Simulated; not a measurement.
# Screening in BiOBr (P4/nmm)

Wanted: ε∞ of BiOBr (P4/nmm) from perturbation theory and the RPA step of G0W0, with cost.

Program: an electronic-structure code. Level of theory: linear response on PBE, plane waves, PAW. Results are calculated unless marked as measured.

The database entry behind the starting cell differs from later determinations by our own check (0.1 to 0.3 % short, probably kX units), so it need not match the best structure at ambient conditions.

## 1. The structure

Symmetry: P4/nmm, No. 129, tetragonal system. Conventional cell: a = 3.916 Å, b = 3.916 Å, c = 8.077 Å, α = 90.00°, β = 90.00°, γ = 90.00°. Bi has 4 O at 2.32 Å and 4 Br at 3.18 Å nearest. Br has 4 Bi at 3.18 Å nearest. Nearest to O lie 4 Bi at 2.32 Å. Farther neighbours and most contacts between anions are not listed.

The cell and positions come from the Crystallography Open Database and are kept as given unless a step says otherwise. Spin-orbit coupling is left out unless a step names it. The default PAW set here is soft_2. Its files were made with PBE.

## 2. Response to a homogeneous field

ε∞ sets how strongly the crystal screens. Perturbation theory gives it with local fields and without a sum over empty bands.

This step: dielectric response by perturbation theory, PBE, plane waves, PAW.

Input file input.yaml:

```yaml
crystal:
  lattice:
    - [3.916, 0.0, 0.0]
    - [0.0, 3.916, 0.0]
    - [0.0, 0.0, 8.077]
  atoms:
    - { symbol: Bi, position: [0.0, 0.5, 0.154] }
    - { symbol: Bi, position: [0.5, 0.0, 0.846] }
    - { symbol: Br, position: [0.0, 0.5, 0.653] }
    - { symbol: Br, position: [0.5, 0.0, 0.347] }
    - { symbol: O, position: [0.0, 0.0, 0.0] }
    - { symbol: O, position: [0.5, 0.5, 0.0] }
kpoints:
  mp_grid: { grid: [6, 6, 4] }
hamiltonian:
  xc: pbe
scf:
  occupations: { method: fixed }
dielectric: {}
```

The run is started by

```bash
$ dft run input.yaml --threads 3 --pin off --max-ram 64512MiB --backend cuda --events-out ev --progress --plain --runs-dir out --devices 1 --max-vram 24GiB  # rebuilt from the run's record
```

Numbers of over 12 decimals in the logs are rounded to 6 here.

The program printed:

```text
GPUs: using 1 of 1 available (devices: 1).
Engine: dft, x86_64-unknown-linux-gnu
Pseudopotentials: kind: paw
Pseudopotential: Bi, paw, valence charge 15, recommended cutoff 420 eV (normal), Bi.paw
Pseudopotential: Br, paw, valence charge 7, recommended cutoff 420 eV (normal), Br.paw
Pseudopotential: O, paw, valence charge 6, recommended cutoff 420 eV (normal), O.paw
Functional definition: PBE
  parameter kappa = 0.804
  parameter beta = 0.066725
  exchange = pbe_x(kappa = kappa, mu = beta*pi^2/3)
  correlation = pbe_c(beta = beta)
device memory: the entry about to start is reckoned to put 2.8 GiB on a device that reports 72.4 GiB free (of which the cap on the GPU budget leaves the run 24.0 GiB)
GPU FFT provider: cuFFT
GPU libraries: cuBLAS 13.8.1, cuFFT 12.4.0, cuSOLVER 12.3.2
Crystal: 6 atoms, lattice volume = 123.861 Å³
Basis set: ecut = 420 eV, 2419 PW (Γ), exchange–correlation on 60×60×108 points (8 copies of the dense FFT grid, shifted against one another)
Bands: 34, of which v1, the nominal top of the filled ones, is band 28 counted from 1 (27 counted from 0)
Symmetry: 16 space group operations
k-points: 56 of 144 (irreducible under 2 space group operations, time reversal used)
Non-local potential: Bi, projectors of the file, l = 0: 2, l = 1: 2, l = 2: 2, l = 3: 2
Non-local potential: Br, projectors of the file, l = 0: 2, l = 1: 2, l = 2: 2
Non-local potential: O, projectors of the file, l = 0: 2, l = 1: 2, l = 2: 1
PAW form: soft (Blöchl's): semilocal exchange-correlation on the pseudo side does not see the compensation charge
PAW one-centre angular grid: Bi, 590 points (default); XC on 64 Gauss nodes
PAW one-centre angular grid: Br, 110 points (default); XC on 64 Gauss nodes
PAW one-centre angular grid: O, 110 points (default); XC on 64 Gauss nodes
Initial density: superposition of atomic densities (neutral atoms: chi_scale 0, normalization atom), corrected by the library's trained network
Initial wavefunctions: pseudopotential atomic-orbital guess
GPU buffer pool allocated for 48600 grid points (all kernels)
GPU transforms: local potential and band sums: pruned to the plane-wave sphere, on 27×27×54
Functional: x = pbe(κ = 0.804, μ = 0.219515), c = pbe(β = 0.066725)
SCF iter   1: F=—  HF=-31496.003078 eV  |F-HF|=—  |Δ(HF+E_count)|=         —  Δρ=1.43e-3  dr2=2.74e-3  ethr=1.77e-3  ⟨swp⟩=4.8  Hψ=6904  notcnv=0  defer=217
preconditioner: auto → Resta (q_TF=auto, 2.390 Å⁻¹)  ε∞=3.3  [insulator: Δε(μ)=2.216 eV  Ē_g=16.485 eV  n_scr=30 (ndim 8)  ℏωp=25.0 eV  f_vac=0.002  ε∞_Penn≈3.3]
SCF iter   2: F=—  HF=-31496.003613 eV  |F-HF|=—  |Δ(HF+E_count)|=   5.35e-4  Δρ=8.08e-4  dr2=3.53e-4  ethr=4.90e-6  ⟨swp⟩=3.3  Hψ=4967  notcnv=0  defer=224
SCF iter   3: F=—  HF=-31496.003983 eV  |F-HF|=—  |Δ(HF+E_count)|=   3.69e-4  Δρ=3.92e-4  dr2=1.22e-4  ethr=6.31e-7  ⟨swp⟩=2.0  Hψ=2885  notcnv=0  defer=224
SCF iter   4: F=—  HF=-31496.004162 eV  |F-HF|=—  |Δ(HF+E_count)|=   1.80e-4  Δρ=1.28e-4  dr2=1.96e-5  ethr=2.18e-7  ⟨swp⟩=2.1  Hψ=2649  notcnv=0  defer=220
SCF iter   5: F=—  HF=-31496.004157 eV  |F-HF|=—  |Δ(HF+E_count)|=   4.64e-6  Δρ=2.42e-5  dr2=9.45e-7  ethr=3.50e-8  ⟨swp⟩=2.0  Hψ=2472  notcnv=0  defer=152
SCF iter   6: F=—  HF=-31496.004310 eV  |F-HF|=—  |Δ(HF+E_count)|=   1.53e-4  Δρ=7.72e-6  dr2=4.99e-8  ethr=1.69e-9  ⟨swp⟩=2.1  Hψ=2573  notcnv=0  defer=141
SCF iter   7: F=—  HF=-31496.004310 eV  |F-HF|=—  |Δ(HF+E_count)|=   1.09e-7  Δρ=1.41e-6  dr2=2.75e-9  ethr=8.90e-11  ⟨swp⟩=2.1  Hψ=2721  notcnv=0  defer=141
SCF iter   8: F=—  HF=-31496.004310 eV  |F-HF|=—  |Δ(HF+E_count)|=   2.09e-9  Δρ=2.97e-7  dr2=1.70e-10  ethr=4.92e-12  ⟨swp⟩=2.7  Hψ=3477  notcnv=0  defer=141
SCF iter   9: F=-31496.004310 eV  HF=-31496.004310 eV  |F-HF|=7.28e-12  |Δ(HF+E_count)|=  1.02e-10  Δρ=5.15e-8  dr2=3.90e-12  ethr=1.00e-12  ⟨swp⟩=9.0  Hψ=7332  notcnv=0
SCF 1 converged in 9 iterations: F = -31496.004310 eV  dr2 = 3.90e-12
  greatest PAW one-centre occupation: 0.991 electrons in one spin orbital (limit 2), on the Bi atom at site 0 (counted from 0), in its partial waves of l = 2
the response reads at least the filled bands of the reference SCF and the lowest empty band at each k-point, and that SCF's band table does not vouch for those bands. The notice of the band table in this run's record says why
device memory: the entry about to start is reckoned to put 0.1 GiB (of the 0.2 GiB reckoned in all, the device holds 0.1 GiB already) on a device that reports 72.2 GiB free (of which the cap on the GPU budget leaves the run 23.9 GiB)
device memory: the entry about to start is reckoned to put 1.9 GiB (of the 2.0 GiB reckoned in all, the device holds 0.1 GiB already) on a device that reports 72.2 GiB free (of which the cap on the GPU budget leaves the run 23.9 GiB)
DFPT response loops at Γ: preconditioner auto → Resta (q_TF=auto, 2.390 Å⁻¹)  ε∞=5.2 (no band partly filled); β = 1.00, the filter's whole step (`scf.mixing.beta` (0.50) is not read by the response loops at its default; to damp them type it under 1.00, their step now; it binds the ground state too); Broyden in place of MSR1
── the response to a field inside a basis, on 6×6×4 k-points: an SCF that follows is theirs, and a resumed run solves both again ──
device memory: the entry about to start is reckoned to put 0.3 GiB on a device that reports 75.0 GiB free (of which the cap on the GPU budget leaves the run 23.9 GiB)
GPU FFT provider: cuFFT
GPU libraries: cuBLAS 13.8.1, cuFFT 12.4.0, cuSOLVER 12.3.2
Bands: 29, of which v1, the nominal top of the filled ones, is band 28 counted from 1 (27 counted from 0)
k-points: 12 of 144
Initial density: handed on by an earlier stage of this run
Initial wavefunctions: pseudopotential atomic-orbital guess (no wavefunctions were taken with the density)
GPU buffer pool allocated for 48600 grid points (all kernels)
GPU transforms: band sums: pruned to the plane-wave sphere, on 27×27×54
Eigensolver: Dense (12 Hₖ)
SCF iter   1: F=—  HF=-31495.942309 eV  |F-HF|=—  |Δ(HF+E_count)|=         —  Δρ=2.99e-4  dr2=3.36e-5  ethr=1.00e-1
preconditioner: auto → Resta (q_TF=auto, 2.390 Å⁻¹)  ε∞=3.7  [insulator: Δε(μ)=2.742 eV  Ē_g=15.196 eV  n_scr=30 (ndim 8)  ℏωp=25.0 eV  f_vac=0.003  ε∞_Penn≈3.7]
SCF iter   2: F=—  HF=-31495.942329 eV  |F-HF|=—  |Δ(HF+E_count)|=   1.96e-5  Δρ=1.43e-4  dr2=1.32e-5  ethr=5.99e-8
SCF iter   3: F=—  HF=-31495.942335 eV  |F-HF|=—  |Δ(HF+E_count)|=   6.00e-6  Δρ=8.50e-5  dr2=3.09e-6  ethr=2.35e-8
SCF iter   4: F=-31495.942338 eV  HF=-31495.942338 eV  |F-HF|=6.78e-8  |Δ(HF+E_count)|=   2.82e-6  Δρ=7.68e-6  dr2=5.66e-8  ethr=5.52e-9
SCF 1 converged in 4 iterations: F = -31495.942338 eV  dr2 = 5.66e-8
device memory: the entry about to start is reckoned to put 0.1 GiB on a device that reports 72.6 GiB free (of which the cap on the GPU budget leaves the run 23.9 GiB)
device memory: the entry about to start is reckoned to put 1.7 GiB on a device that reports 71.7 GiB free (of which the cap on the GPU budget leaves the run 23.8 GiB)
DFPT response loops at Γ: preconditioner auto → Resta (q_TF=auto, 2.390 Å⁻¹)  ε∞=4.7 (no band partly filled); β = 1.00, the filter's whole step (`scf.mixing.beta` (0.50) is not read by the response loops at its default; to damp them type it under 1.00, their step now; it binds the ground state too); Broyden in place of MSR1
SCF converged after 9 iterations
Free energy (F): -31496.004310 eV
Harris-Foulkes:  -31496.004310 eV  (|F-HF|=7.28e-12)
Internal energy: -31496.004310 eV  (E = F + TS)
E sigma→0 (E₀):  -31496.004310 eV
Fermi energy:    7.584884 eV
--- Per-component energies (eV) ---
  E_band       = -223.179029
  E_kinetic    = 1220.651656
  E_local      = -5442.229935  (includes V_loc(G=0)·N_el)
  E_nonlocal   = 1365.853722
  E_hartree    = 1993.848295
  E_xc         = -982.151202
  E_vxc        = -687.459970  (∫ρ·V_xc dr)
  E_paw        = -26135.550895  (= ΣΔE_a)
  E_vpaw       = -667.695199  (= ΣTr[D̂ρ^β])
  E_aug_tail   = 0.004049  (compensation charges beyond the density's cutoff)
  E_ewald      = -3516.430001
  E_smearing   = -0.000000  (= −TS)
  E_closure    = 0.000000  (closes the sum)
  Σ components = -31496.004310   (vs F -31496.004310, Δ=0.00e0)
--- Band table (eV; the first three rows and the last of 56) ---
  k-point 0: bands = [... 24 lower, 6.5541, 6.8246, 6.8246, 6.9305, 10.0053, 10.9294, 12.5988, 12.5988, ... 2 higher]
  k-point 1: bands = [... 24 lower, 6.5844, 7.0037, 7.0037, 7.1903, 9.8811, 10.5825, 12.5129, 12.5129, ... 2 higher]
  k-point 2: bands = [... 24 lower, 6.6782, 7.1246, 7.1246, 7.4414, 9.8105, 10.1785, 12.4304, 12.4304, ... 2 higher]
  k-point 55: bands = [... 24 lower, 6.4757, 6.4757, 6.5901, 6.5901, 11.6550, 11.6550, 12.9826, 12.9826, ... 2 higher]
--- Dielectric response (ions clamped): 3 representative field directions + reference, inside a basis on a mesh of 144 k-points (Σ response iterations 12) ---
  ε∞ (high-frequency dielectric tensor):
        7.331389    -0.000000    -0.000000
       -0.000000     7.331389    -0.000000
       -0.000000    -0.000000     5.463358
  Born effective charges Z* (e; rows j = field, columns β = displacement):
    site 0:
         5.64637   -0.00000   -0.00000
        -0.00000    5.64637   -0.00000
        -0.00000    0.00000    3.43049
    site 1:
         5.64637   -0.00000   -0.00000
        -0.00000    5.64637   -0.00000
        -0.00000    0.00000    3.43049
    site 2:
        -2.11995    0.00000    0.00000
         0.00000   -2.11995    0.00000
         0.00000   -0.00000   -1.20641
    site 3:
        -2.11995    0.00000    0.00000
         0.00000   -2.11995    0.00000
         0.00000   -0.00000   -1.20641
    site 4:
        -3.52642   -0.00000    0.00000
         0.00000   -3.52642    0.00000
         0.00000    0.00000   -2.22409
    site 5:
        -3.52642   -0.00000    0.00000
         0.00000   -3.52642    0.00000
         0.00000    0.00000   -2.22409
  Z* charge neutrality: 2.474e-2 e pre-enforcement
  solved inside a basis spanned on kpoints, on 6×6×4 k-points, its susceptibility summed on 10×10×4: ε∞ is read to err by 3.0e-2, Z* by 5.1e-2 e (field_mesh: kpoints solves on kpoints); Z* is corrected for what the basis lacks
```

The job ended after 20 s (1 × NVIDIA H100 80GB HBM3 (shared by 3 runs) with 3 threads of AMD EPYC 7R13 (Zen 3), shared host; peak memory 2 GiB; 28 s of CPU time).

Numbers from this step:

| Property | Result |
| --- | --- |
| stated error of ε∞ | 0.03 |

One over ε∞ averages 0.15, under the quarter of exact exchange in PBE0, which by this rule of thumb may open the gap too far.

High-frequency dielectric tensor:

```
7.33 0.00 0.00
0.00 7.33 0.00
0.00 0.00 5.46
```

Born effective charge (e), principal values of the symmetric part by kind of site:

```csv
atom,atoms with these values,low,middle,high,mean
Bi1,2,3.43,5.65,5.65,4.91
Br3,2,-2.12,-2.12,-1.21,-1.82
O5,2,-3.53,-3.53,-2.22,-3.09
```

In full for O5:

```
-3.53  0.00  0.00
 0.00 -3.53  0.00
 0.00  0.00 -2.22
```

## 3. RPA screening from the G0W0 run

G0W0 replaces the xc potential by the self-energy, built once from these orbitals. Only a window of levels is corrected, while the sums run over the empty bands that the input names.

This step: G0W0 on PBE, plane waves, PAW.

input.yaml, as its differences from that of step 2:

```diff
@@ -13,3 +13,3 @@
 kpoints:
-  mp_grid: { grid: [6, 6, 4] }
+  mp_grid: { grid: [4, 4, 2] }
 hamiltonian:
@@ -18,2 +18,7 @@
   occupations: { method: fixed }
-dielectric: {}
+gw:
+  n_empty_bands: 795
+  ecut_chi: 200.0
+  qp_bands: [v2, c2]
+  qp_kpoints: band_edges
+  screening: { model: contour_deformation }
```

The program printed:

```text
GPUs: using 1 of 1 available (devices: 1).
[...]
GPU FFT provider: cuFFT
GPU libraries: cuBLAS 13.8.1, cuFFT 12.4.0, cuSOLVER 12.3.2
Crystal: 6 atoms, lattice volume = 123.861 Å³
Basis set: ecut = 420 eV, 2419 PW (Γ)
Bands: 34, of which v1, the nominal top of the filled ones, is band 28 counted from 1 (27 counted from 0)
[... 1 set-up line as in the run before ...]
[...]
k-points: 12 of 32
[...]
1    30     10.1767    -9.3847    -3.8897   -13.4163  0.8109    10.3188    10.3185  root
[...]
10    27      6.8200   -19.9287     2.7073   -16.1817  0.7471     5.7569     5.7803  root
    10    28      6.8200   -19.9287     2.7073   -16.1817  0.7471     5.7569     5.7803  root
    10    29     10.9841   -10.3286    -3.7430   -14.2541  0.8021    11.1669    11.1666  root
    10    30     10.9841   -10.3286    -3.7430   -14.2541  0.8021    11.1669    11.1666  root
[key lines of the parts left out:]
SCF converged after 6 iterations
Free energy (F): -31495.994699 eV
Fermi energy:    7.519382 eV
```

The job ended after 20 s (1 × NVIDIA H100 80GB HBM3 (shared by 3 runs) with 3 threads; peak memory 2.7 GiB; 39 s of CPU time).

Numbers from this step:

```
bands summed                                 : 823
RPA ε∞ on this mesh (eigenvalues)            : 5.227, 7.094, 7.094
plane waves in the screening matrix          : 815
G0W0 gap on the mesh                         : 3.260 eV
k of the valence top                         : 0, -0.5, -0.5
k of the conduction bottom                   : 0, 0, -0.5
starting gap on the mesh                     : 2.290 eV
least direct G0W0 gap on the computed points : 3.522 eV
```

The gap on the mesh goes from 2.29 eV to 3.26 eV, a correction of +0.97 eV. Between the two edge states, bare exchange in place of the xc potential would open the gap by 6.87 eV, and correlation takes back 5.90 eV.

Mean over the mesh in bins of 0.25 1/Å. The static inverse dielectric function, diagonal by length of q+G:

```csv
length of q+G (Å⁻¹),"static inverse dielectric function, diagonal"
0.51,0.223
0.73,0.277
0.96,0.344
1.24,0.424
1.48,0.491
1.75,0.561
2.03,0.628
2.26,0.678
2.52,0.727
2.77,0.767
3.01,0.799
3.25,0.828
3.50,0.853
3.75,0.875
4.01,0.895
4.26,0.911
4.50,0.924
4.75,0.936
5.00,0.945
5.26,0.954
5.51,0.961
5.75,0.967
6.00,0.972
6.25,0.977
6.50,0.980
6.75,0.984
7.00,0.987
7.19,0.988
```

## 4. The values together

Times are wall times on 1 × NVIDIA H100 80GB HBM3 (shared by 3 runs) with 3 threads of AMD EPYC 7R13 (Zen 3), shared host, good to a factor of about two.

```csv
method,mesh,"ε∞, low",middle,high,mean,time
perturbation theory (local fields and xc kernel),6×6×4 (response on 144 points),5.46,7.33,7.33,6.71,20 s
"RPA with local fields, on the GW mesh",4×4×2,5.23,7.09,7.09,6.47,20 s
```

## 5. Outcome

| Item | Value |
| --- | --- |
| perturbation theory (local fields and xc kernel) | 5.46, 7.33, 7.33 |
| RPA with local fields, on the GW mesh | 5.23, 7.09, 7.09 |

Mean Born effective charge: Bi1 4.91, Br3 -1.82, O5 -3.09 e. The RPA values on the 4×4×2 mesh average 0.96 times those of perturbation theory (means 6.47 and 6.71, which can hide unlike anisotropies). Without the xc kernel RPA should lie a little lower, as the mean does. Ions are clamped, so the lattice part of the static constant is not in these numbers.

[Paths, hosts, dates, memory and timing lines, banners, echoed tables and standing remarks are left out of the program output.]

[Logs are printed without paths, hosts, clocks, repeated set-up lines and the standing remarks that a program may print on its own settings, such as how far it seeks lower states.]

[Runs of the session that timed out or met a known fault of the program may be left out.]

[Cells called generated may have been cut or substituted from an entry of the Crystallography Open Database or the Materials Project.]

[Hosts, paths, dates, database ids (printed as entryN), source tags and the programs' standing remarks are cut or masked in the printed files.]
